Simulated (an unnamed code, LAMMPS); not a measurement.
**Glassy 96GeO2-4K2O (mol %) (81 atoms): cheaper and dearer calculations compared**

One fixed geometry of glassy 96GeO2-4K2O (mol %) (81 atoms) is solved on a ladder of settings. A setting counts as converged where the r.m.s. difference of forces stays under 1 % of the r.m.s. force.

Program: the unnamed code. Level of theory: Kohn-Sham DFT, PBE, PAW (set soft_2), plane waves. Results are calculated unless marked as measured.

### 1. Set-up

The cell holds 81 atoms: 26 Ge, 2 K and 53 O. Its edges and angles: a = 10.886 Å, b = 10.886 Å, c = 10.886 Å, α = 90.0°, β = 90.0°, γ = 90.0°. 81 atoms (26 Ge, 2 K, 53 O) placed at random at 3.63 g/cm³, melted at 4000 K for 10 ps at fixed volume with the Morse and Coulomb pair potential with partial charges (Pedone, Malavasi, Menziani, Cormack and Segre, J. Phys. Chem. B 110, 11780 (2006)). Quenched from 4000 K to 300 K at 20 K/ps and fixed volume, held 10 ps at zero pressure.

Before any run, some limits are plain. The quench rate of 20 K/ps far exceeds what a furnace or splat quench reaches, so expect more defects and frozen-in strain than in a real sample. The starting topology of bonds comes from the classical model, and needn't be the one that DFT or experiment would give. Only the Γ point is sampled in the main run, in a cell whose shortest periodic width is 11 Å.

### 2. Making the structure

A classical potential supplies the starting structure, since it reaches far longer times than DFT.

This step: classical MD, Morse and Coulomb pair potential with partial charges (Pedone, Malavasi, Menziani, Cormack and Segre, J. Phys. Chem. B 110, 11780 (2006)) (LAMMPS 22 Jul 2025 - Update 4).

Input file in.lmp:

```
# melt-quench of Ge26K2O53
units metal
atom_style charge
boundary p p p
region box block 0 10.8768 0 10.8768 0 10.8768
create_box 3 box
mass 1 72.6300   # Ge
mass 2 39.0983   # K
mass 3 15.9990   # O
create_atoms 1 random 26 274955 NULL overlap 1.5 maxtry 2000
create_atoms 2 random 2 274962 NULL overlap 1.5 maxtry 2000
create_atoms 3 random 53 274969 NULL overlap 1.5 maxtry 2000
pair_style hybrid/overlay pedone 5.5 coul/long 8.0
pair_coeff * * coul/long
pair_coeff 1 3 pedone 0.158118 2.294230 2.261313 5   # Ge-O
pair_coeff 2 3 pedone 0.011612 2.062605 3.305308 5   # K-O
pair_coeff 3 3 pedone 0.042395 1.379316 3.618701 22   # O-O
set type 1 charge 2.4
set type 2 charge 0.6
set type 3 charge -1.2
kspace_style pppm 1.0e-4
neigh_modify delay 0 every 1 check yes
thermo_style custom step time temp pe press density
thermo_modify norm yes
timestep 0.002
thermo 100
min_style cg
minimize 1e-4 1e-4 200 2000
reset_timestep 0
velocity all create 4000 274956 mom yes dist gaussian
fix lim all nve/limit 0.05
fix lan all langevin 4000 4000 0.2 274957 zero yes
thermo 500
run 1000 post no
# [... 7 lines left out ...]
fix md all nvt temp 4000 300 0.2
run 92500 post no
unfix md
thermo 1666
fix md all npt temp 300 300 0.2 iso 0 0 2
run 5000 post no
unfix md
write_dump all custom glass.dump id type xs ys zs modify sort id
```

Started as:

```sh
> lmp -in in.lmp -log none -nocite
```

Numbers of over 12 decimals in the logs are rounded to 6 here.

Output:

```text
LAMMPS (22 Jul 2025 - Update 4)
Created orthogonal box = (0 0 0) to (10.8768 10.8768 10.8768)
Created 26 atoms
Created 2 atoms
Created 53 atoms
PPPM initialization ...
  G vector (1/distance) = 0.38263137
  grid = 12 12 12
  estimated relative force accuracy = 5.9879893e-05
   Step          Time           Temp          PotEng         Press         Density
         0   0              0             -2.3469153      498955.65      3.6320392
        89   0.178          0             -15.862044     -18028.949      3.6320392
Minimization stats:
  Stopping criterion = energy tolerance
  Energy initial, next-to-last, final =
     -2.34691530868202  -15.8608171818911  -15.8620442749391
  Force two-norm initial, final = 292.55609 2.4269515
  Iterations, force evaluations = 89 116
   Step          Time           Temp          PotEng         Press         Density
[... 7 lines left out ...]
      2499   4.998          3680.3548     -15.273607      27014.776      3.6320392
      3332   6.664          4359.0585     -15.339412     -5658.7019      3.6320392
      4165   8.33           4723.8032     -15.42808       34728.208      3.6320392
      4998   9.996          3769.7152     -15.489168      31116.895      3.6320392
      5831   11.662         3838.2419     -15.31092      -12000.163      3.6320392
[... 1 line left out ...]
   Step          Time           Temp          PotEng         Press         Density
[... 12 lines left out ...]
   Step          Time           Temp          PotEng         Press         Density
[... 1 line left out ...]
     99960   199.92         270.6708      -16.033886      5693.7658      3.6345507
    101626   203.252        334.40435     -16.036547      3936.2009      3.6583847
    103292   206.584        321.07269     -16.03351       1445.0494      3.6320576
    103500   207            287.51048     -16.038651      2236.9824      3.6227772
```

### 3. Plane-wave single point

The first run fixes the reference, at a cutoff of 420 eV.

Input file input.yaml:

```yaml
crystal:
  lattice:
    - [10.88606, 0.0, 0.0]
    - [0.0, 10.88606, 0.0]
    - [0.0, 0.0, 10.88606]
  atoms:
    - { symbol: Ge, position: [0.33387, 0.32281, 0.52362] }
    - { symbol: Ge, position: [0.64111, 0.44975, 0.67312] }
    - { symbol: Ge, position: [0.33146, 0.63724, 0.52412] }
    - { symbol: Ge, position: [0.43793, 0.65048, 0.80056] }
    - { symbol: Ge, position: [0.06962, 0.68321, 0.36105] }
    - { symbol: Ge, position: [0.79178, 0.77715, 0.45932] }
    - { symbol: Ge, position: [0.63718, 0.53243, 0.38256] }
    - { symbol: Ge, position: [0.03954, 0.22641, 0.54898] }
    - { symbol: Ge, position: [0.08967, 0.83375, 0.08457] }
    - { symbol: Ge, position: [0.39054, 0.942, 0.32476] }
    - { symbol: Ge, position: [0.83499, 0.30221, 0.32188] }
    - { symbol: Ge, position: [0.34048, 0.23075, 0.24863] }
    - { symbol: Ge, position: [0.14941, 0.5844, 0.90612] }
    - { symbol: Ge, position: [0.15126, 0.08255, 0.95458] }
    - { symbol: Ge, position: [0.16738, 0.4668, 0.18851] }
    - { symbol: Ge, position: [0.43367, 0.12319, 0.97825] }
    - { symbol: Ge, position: [0.84009, 0.78371, 0.75693] }
    - { symbol: Ge, position: [0.9299, 0.42518, 0.76912] }
    - { symbol: Ge, position: [0.08042, 0.95521, 0.68572] }
    - { symbol: Ge, position: [0.37744, 0.89288, 0.63413] }
    - { symbol: Ge, position: [0.66782, 0.05785, 0.41026] }
    - { symbol: Ge, position: [0.52983, 0.83438, 0.02407] }
    - { symbol: Ge, position: [0.43236, 0.6418, 0.23403] }
    - { symbol: Ge, position: [0.81318, 0.94926, 0.99932] }
    - { symbol: Ge, position: [0.53794, 0.15919, 0.68616] }
    - { symbol: Ge, position: [0.90796, 0.24139, 0.02392] }
    - { symbol: K, position: [0.72436, 0.54845, 0.06733] }
    - { symbol: K, position: [0.8117, 0.13266, 0.7417] }
    - { symbol: O, position: [0.29103, 0.13721, 0.91774] }
    - { symbol: O, position: [0.83168, 0.67103, 0.86238] }
    - { symbol: O, position: [0.05594, 0.51889, 0.80194] }
    - { symbol: O, position: [0.76025, 0.92601, 0.41163] }
    - { symbol: O, position: [0.98114, 0.83787, 0.69766] }
    - { symbol: O, position: [0.97226, 0.30863, 0.66464] }
    - { symbol: O, position: [0.67856, 0.89203, 0.05474] }
    - { symbol: O, position: [0.42664, 0.21591, 0.11162] }
    - { symbol: O, position: [0.29288, 0.57176, 0.20815] }
    - { symbol: O, position: [0.63998, 0.10214, 0.55725] }
    - { symbol: O, position: [0.54095, 0.00969, 0.32973] }
    - { symbol: O, position: [0.0974, 0.77752, 0.23113] }
    - { symbol: O, position: [0.87653, 0.31039, 0.16975] }
    - { symbol: O, position: [0.48669, 0.7793, 0.87117] }
    - { symbol: O, position: [0.53313, 0.53596, 0.76326] }
    - { symbol: O, position: [0.29983, 0.60257, 0.86386] }
    - { symbol: O, position: [0.39645, 0.81322, 0.24433] }
    - { symbol: O, position: [0.07813, 0.03096, 0.82345] }
    - { symbol: O, position: [0.11388, 0.71777, 0.98056] }
    - { symbol: O, position: [0.94465, 0.26178, 0.42616] }
    - { symbol: O, position: [0.54252, 0.5217, 0.25319] }
    - { symbol: O, position: [0.90007, 0.34671, 0.90175] }
    - { symbol: O, position: [0.79324, 0.91598, 0.83515] }
    - { symbol: O, position: [0.18609, 0.27293, 0.52339] }
    - { symbol: O, position: [0.75784, 0.43839, 0.3525] }
    - { symbol: O, position: [0.63164, 0.29939, 0.69874] }
    - { symbol: O, position: [0.47831, 0.99824, 0.67586] }
    - { symbol: O, position: [0.53443, 0.15295, 0.85576] }
    - { symbol: O, position: [0.174, 0.9566, 0.04343] }
    - { symbol: O, position: [0.79768, 0.47569, 0.70041] }
    - { symbol: O, position: [0.39472, 0.29917, 0.37657] }
    - { symbol: O, position: [0.4487, 0.97352, 0.03041] }
    - { symbol: O, position: [0.60145, 0.48316, 0.5244] }
    - { symbol: O, position: [0.73288, 0.18021, 0.34184] }
    - { symbol: O, position: [0.23507, 0.9132, 0.6781] }
    - { symbol: O, position: [0.38685, 0.72438, 0.65318] }
    - { symbol: O, position: [0.05315, 0.17914, 0.02457] }
    - { symbol: O, position: [0.04401, 0.06655, 0.57872] }
    - { symbol: O, position: [0.94398, 0.72833, 0.43612] }
    - { symbol: O, position: [0.43281, 0.64535, 0.40338] }
    - { symbol: O, position: [0.68833, 0.67947, 0.39064] }
    - { symbol: O, position: [0.22095, 0.32402, 0.22494] }
    - { symbol: O, position: [0.82688, 0.11302, 0.00233] }
    - { symbol: O, position: [0.36605, 0.89552, 0.47613] }
    - { symbol: O, position: [0.14085, 0.48551, 0.03506] }
    - { symbol: O, position: [0.06858, 0.53657, 0.28907] }
    - { symbol: O, position: [0.51294, 0.69471, 0.09017] }
    - { symbol: O, position: [0.32642, 0.47999, 0.54576] }
    - { symbol: O, position: [0.93907, 0.88626, 0.05669] }
    - { symbol: O, position: [0.76124, 0.7667, 0.61984] }
    - { symbol: O, position: [0.18915, 0.67902, 0.4679] }
    - { symbol: O, position: [0.41047, 0.23009, 0.62064] }
    - { symbol: O, position: [0.31318, 0.07703, 0.28552] }
kpoints:
  mp_grid: { grid: [1, 1, 1] }
hamiltonian:
  xc: pbe
scf:
  occupations: { method: gaussian, width: 0.05 }
output:
  forces: true
  stress: true
  populations: true
  dos:
    method: { smearing: { sigma: 0.08 } }
    de: 0.1
    projected: { site_lists: { Ge: [Ge], K: [K], O: [O] } }
  eigenvalues: true
  write_density: true
  write_potential: true
  volumetric_format: npy
  elf: true
```

Started as:

```sh
> dft run input.yaml --threads 4 --pin off --max-ram 8192MiB --backend cpu --events-out ev --progress --plain --runs-dir out
```

Output:

```text
Engine: dft, aarch64-unknown-linux-gnu
Pseudopotentials: kind: paw
Pseudopotential: Ge, paw, valence charge 14, recommended cutoff 420 eV (normal), Ge.paw
Pseudopotential: K, paw, valence charge 9, recommended cutoff 420 eV (normal), K.paw
Pseudopotential: O, paw, valence charge 6, recommended cutoff 420 eV (normal), O.paw
[... 5 lines on functional and potentials left out ...]
Crystal: 81 atoms, lattice volume = 1290.067 Å³
Basis set: ecut = 420 eV, 25269 PW (Γ), exchange–correlation on 150×150×150 points (8 copies of the dense FFT grid, shifted against one another)
Bands: 431, of which v1, the nominal top of the filled ones, is band 350 counted from 1 (349 counted from 0)
Symmetry: 1 space group operations
Space group: P1 (ITA 1), of the structure as read, at distance tolerance 1.1e-4 Å
k-points: 1
[... 7 lines on functional and potentials left out ...]
Initial density: superposition of atomic densities (neutral atoms: chi_scale 0, normalization atom), corrected by the library's trained network
Initial wavefunctions: pseudopotential atomic-orbital guess
Functional: x = pbe(κ = 0.804, μ = 0.219515), c = pbe(β = 0.066725)
SCF iter   1: F=—  HF=-144802.570487 eV  |F-HF|=—  |Δ(HF+E_count)|=         —  Δρ=3.09e-3  dr2=1.57e-1  ethr=1.77e-3  ⟨swp⟩=6.0  Hψ=1828  notcnv=0  defer=21
preconditioner: auto → Resta (q_TF=auto, 2.464 Å⁻¹)  ε∞=2.7  [insulator: Δε(μ)=1.294 eV  Ē_g=21.014 eV  σ=0.050 eV  W_gap=1.00  n_scr=340 (ndim 8)  ℏωp=27.4 eV  f_vac=0.276  D(μ)=0.00/eV (n_scr^D=0)  ε∞_Penn≈2.7]
SCF iter   2: F=—  HF=-144802.551708 eV  |F-HF|=—  |Δ(HF+E_count)|=   1.88e-2  Δρ=1.78e-3  dr2=3.08e-2  ethr=2.24e-5  ⟨swp⟩=2.0  Hψ=671  notcnv=0  defer=72
SCF iter   3: F=—  HF=-144802.549813 eV  |F-HF|=—  |Δ(HF+E_count)|=   1.90e-3  Δρ=7.38e-4  dr2=9.84e-3  ethr=4.40e-6  ⟨swp⟩=2.0  Hψ=580  notcnv=0  defer=72
SCF iter   4: F=—  HF=-144802.549585 eV  |F-HF|=—  |Δ(HF+E_count)|=   2.28e-4  Δρ=3.44e-4  dr2=1.52e-3  ethr=1.41e-6  ⟨swp⟩=2.0  Hψ=582  notcnv=0  defer=72
SCF iter   5: F=—  HF=-144802.549509 eV  |F-HF|=—  |Δ(HF+E_count)|=   7.62e-5  Δρ=1.35e-4  dr2=2.54e-4  ethr=2.17e-7  ⟨swp⟩=2.0  Hψ=667  notcnv=0  defer=72
SCF iter   6: F=—  HF=-144802.549548 eV  |F-HF|=—  |Δ(HF+E_count)|=   3.93e-5  Δρ=4.92e-5  dr2=3.23e-5  ethr=3.63e-8  ⟨swp⟩=2.0  Hψ=577  notcnv=0  defer=72
SCF iter   7: F=—  HF=-144802.548146 eV  |F-HF|=—  |Δ(HF+E_count)|=   1.40e-3  Δρ=1.88e-5  dr2=4.33e-6  ethr=4.61e-9  ⟨swp⟩=2.0  Hψ=708  notcnv=0  defer=72
SCF iter   8: F=—  HF=-144802.548148 eV  |F-HF|=—  |Δ(HF+E_count)|=   2.76e-6  Δρ=6.15e-6  dr2=5.27e-7  ethr=6.18e-10  ⟨swp⟩=2.0  Hψ=582  notcnv=0  defer=72
SCF iter   9: F=-144802.548149 eV  HF=-144802.548149 eV  |F-HF|=6.69e-9  |Δ(HF+E_count)|=   2.39e-7  Δρ=2.71e-6  dr2=9.40e-8  ethr=1.43e-11  ⟨swp⟩=16.0  Hψ=3377  notcnv=0
SCF 1 converged in 9 iterations: F = -144802.548149 eV  dr2 = 9.40e-8
  greatest PAW one-centre occupation: 0.999 electrons in one spin orbital (limit 2), on the Ge atom at site 22 (counted from 0), in its partial waves of l = 2
WARN: The input density's exchange-correlation potential varies sharply where the density is thin. Do not read a vacuum level from v_tot or v_xc, or from such a field of the output density. On a cell that repeats whose density bears no net charge and no dipole along the vacuum's axis use v_es (v_loc + v_h of the components); [...]
SCF converged after 9 iterations
Free energy (F): -144802.548149 eV
Harris-Foulkes:  -144802.548149 eV  (|F-HF|=6.69e-9)
Internal energy: -144802.548149 eV  (E = F + TS)
E sigma→0 (E₀):  -144802.548149 eV
Fermi energy:    4.691412 eV
--- Per-component energies (eV) ---
  E_band       = -7193.968024
  E_kinetic    = 12746.156826
  E_local      = -111914.481695  (includes V_loc(G=0)·N_el)
  E_nonlocal   = 13684.990020
  E_hartree    = 47828.179747
  E_xc         = -6095.855752
  E_vxc        = -6942.462720  (∫ρ·V_xc dr)
  E_paw        = -62677.822100  (= ΣΔE_a)
  E_vpaw       = -10424.661158  (= ΣTr[D̂ρ^β])
  E_aug_tail   = 0.142201  (compensation charges beyond the density's cutoff)
  E_ewald      = -38373.857396
  E_smearing   = -0.000000  (= −TS)
  E_closure    = 0.000000  (closes the sum)
  Σ components = -144802.548149   (vs F -144802.548149, Δ=0.00e0)
--- Forces (eV/Å), atoms counted from 1 ---
  atom   1  Ge     0.60570381     0.56747618    -1.12588179
  atom   2  Ge     0.22342485     1.34323245    -0.05419288
  atom   3  Ge     0.05659300    -0.97329574    -3.24194334
  atom   4  Ge    -1.28947536     0.30342439     0.49003998
  atom   5  Ge     2.33032034    -0.75152613    -1.99354588
  atom   6  Ge    -0.35159553     0.76825687     1.54364835
  atom   7  Ge    -1.51185282     0.19383518    -0.75473849
  atom   8  Ge     0.40301236    -0.45580304    -0.48911741
  atom   9  Ge    -1.46068045    -0.94790239    -0.11994807
  atom  10  Ge     2.00688216     2.15040472     1.62521234
  atom  11  Ge    -1.58770088    -0.75277411     0.97581770
  atom  12  Ge     1.73777918    -2.53034362    -1.14214880
  atom  13  Ge     0.13010343    -0.08733446     2.76152243
  atom  14  Ge    -0.56682961    -0.83650805    -1.28150971
[...]
atom  80  O     -0.49457970    -0.20633461     0.97798383
  atom  81  O     -1.80444725    -0.67916698    -0.00098674
  max |Σ_I F_I| component: 7.46e-5 eV/Å
--- Stress (GPa, compression-positive) ---
        8.950396       0.292695       0.384124
        0.292695       5.890978      -0.254511
        0.384124      -0.254511       5.190037
  P = ⅓ Tr σ = 6.6771 GPa (66.771 kbar)
--- Band table (eV) ---
  k-point 0: bands = ["-25.1180", "-24.6273", "-21.7808", "-21.6945", [... 415 levels ...], "12.5924", "12.6232", "12.7159", "12.7475", "12.8122", "12.8234", "12.8878", "12.9256", "12.9654", "13.0230", "13.1228", "13.1422"]
--- Löwdin populations: 81 sites ---
  site symbol       q [e]
     0     Ge     12.3402
     1     Ge     12.3571
     2     Ge     12.3771
[...]
80      O      6.7652
  spilling = 0.005120 (of n_electrons = 700.000000)
```

Wall time 32 s (4 threads of Arm Neoverse V1, shared host); peak memory 1.8 GiB; 1.9 min of CPU time.

The program notes that the exchange-correlation potential is rough where the density is thin.

Read from the output:

- free energy: -144802.5481 eV
- free energy per atom: -1787.6858 eV/atom
- SCF cycles: 9
- pressure: 6.677 GPa
- r.m.s. force component: 1.181 eV/Å
- longest force: 3.688 eV/Å
- Fermi energy: 4.691 eV
- gap (highest filled to lowest empty level): 0.9435 eV
- spilling of the projection: 0.00512

The r.m.s. force component of 1.2 eV/Å and the pressure of 6.7 GPa set the scale for the differences below.

### 4. Cutoff 250 eV

The basis is cut, and this run measures the price in accuracy. It goes from 420 to 250 eV.

Edit input.yaml of step 3 so:

```diff
@@ -16,3 +16,3 @@
   stress: true
-  populations: true
+  populations: intrinsic
   dos:
@@ -22,5 +22,3 @@
   eigenvalues: true
-  write_density: true
-  write_potential: true
-  volumetric_format: npy
-  elf: true
+basis:
+  ecutwfc: "250 eV"
```

Output:

```text
Warning: basis.ecutwfc = 250 eV is below the records' recommended 420 eV, and the density's cutoff is lower with it unless basis.ecutrho_ratio is high enough to keep the records' density cutoff: compare with a run at a higher cutoff
[...]
Crystal: 81 atoms, lattice volume = 1290.067 Å³
Basis set: ecut = 250 eV, 11513 PW (Γ), exchange–correlation on 120×120×120 points (8 copies of the dense FFT grid, shifted against one another)
Bands: 431, of which v1, the nominal top of the filled ones, is band 350 counted from 1 (349 counted from 0)
Symmetry: 1 space group operations
[...]
k-points: 1
[...]
SCF iter   1: F=—  HF=-144667.979401 eV  |F-HF|=—  |Δ(HF+E_count)|=         —  Δρ=5.03e-2  dr2=1.06e1  ethr=1.77e-3  ⟨swp⟩=5.0  Hψ=1662  notcnv=0  defer=72
[...]
SCF iter  10: F=-144661.705193 eV  HF=-144661.705193 eV  |F-HF|=1.40e-8  |Δ(HF+E_count)|=   2.68e-7  Δρ=3.06e-6  dr2=9.89e-8  ethr=1.43e-11  ⟨swp⟩=12.0  Hψ=1991  notcnv=0
SCF 1 converged in 10 iterations: F = -144661.705193 eV  dr2 = 9.89e-8
[...]
SCF converged after 10 iterations
Free energy (F): -144661.705193 eV
[...]
Internal energy: -144661.705193 eV  (E = F + TS)
E sigma→0 (E₀):  -144661.705193 eV
Fermi energy:    4.563029 eV
[...]
--- Forces (eV/Å), atoms counted from 1 ---
  atom   1  Ge     0.52442739     0.40611250    -0.74472223
  atom   2  Ge     0.13476204     0.89886039    -0.16313426
  atom   3  Ge    -0.03948038    -0.98549721    -3.38509523
  atom   4  Ge    -0.82649666     0.07401019     0.68892837
  atom   5  Ge     1.94976325    -0.53867853    -1.62403682
  atom   6  Ge    -0.44032430     0.78402271     1.27709177
  atom   7  Ge    -1.34765008     0.18595701    -0.43861579
  atom   8  Ge     0.61482972    -0.25202101    -0.42629340
  atom   9  Ge    -1.13303701    -0.89108091    -0.09885842
  atom  10  Ge     1.77076765     1.56992312     1.31829232
  atom  11  Ge    -1.36533002    -0.69034635     1.00354153
  atom  12  Ge     1.49151811    -2.18148421    -0.93165460
  atom  13  Ge     0.00974171     0.05723823     2.31005652
  atom  14  Ge    -0.47696029    -0.65819656    -1.13715774
[...]
atom  80  O     -0.74435618    -0.04038950     0.86368358
  atom  81  O     -2.21793198    -0.72040223     0.08798071
  max |Σ_I F_I| component: 1.66e-4 eV/Å
--- Stress (GPa, compression-positive) ---
       10.926620       0.318045       0.358791
        0.318045       8.201931      -0.139981
        0.358791      -0.139981       7.810267
  P = ⅓ Tr σ = 8.9796 GPa (89.796 kbar)
--- Band table (eV) ---
[...]
--- intrinsic populations: 81 sites ---
  site symbol       q [e]
     0     Ge     12.3378
     1     Ge     12.3545
     2     Ge     12.3757
[...]
80      O      6.8324
  spilling = -0.000000 (of n_electrons = 700.000000)
```

Run time: 14 s. Hardware: 4 threads; peak memory 1.1 GiB; 52 s of CPU time.

The program notes that the cutoff lies under the one recommended for these potentials.

Forces differ from the reference by 242 meV/Å r.m.s., 20 % of their size, far over a tolerance of 1 %; the energy by +1739 meV/atom, the pressure by +2.3 GPa and the gap by -0.12 eV. The setting is coarser than the default on purpose.

(Part 1 of 3 ends here.)

[Logs are printed without paths, hosts, clocks, repeated set-up lines and the standing remarks that a program may print on its own settings, such as how far it seeks lower states.]

[Hosts, paths, dates, database ids (printed as entryN), source tags and the programs' standing remarks are cut or masked in the printed files.]
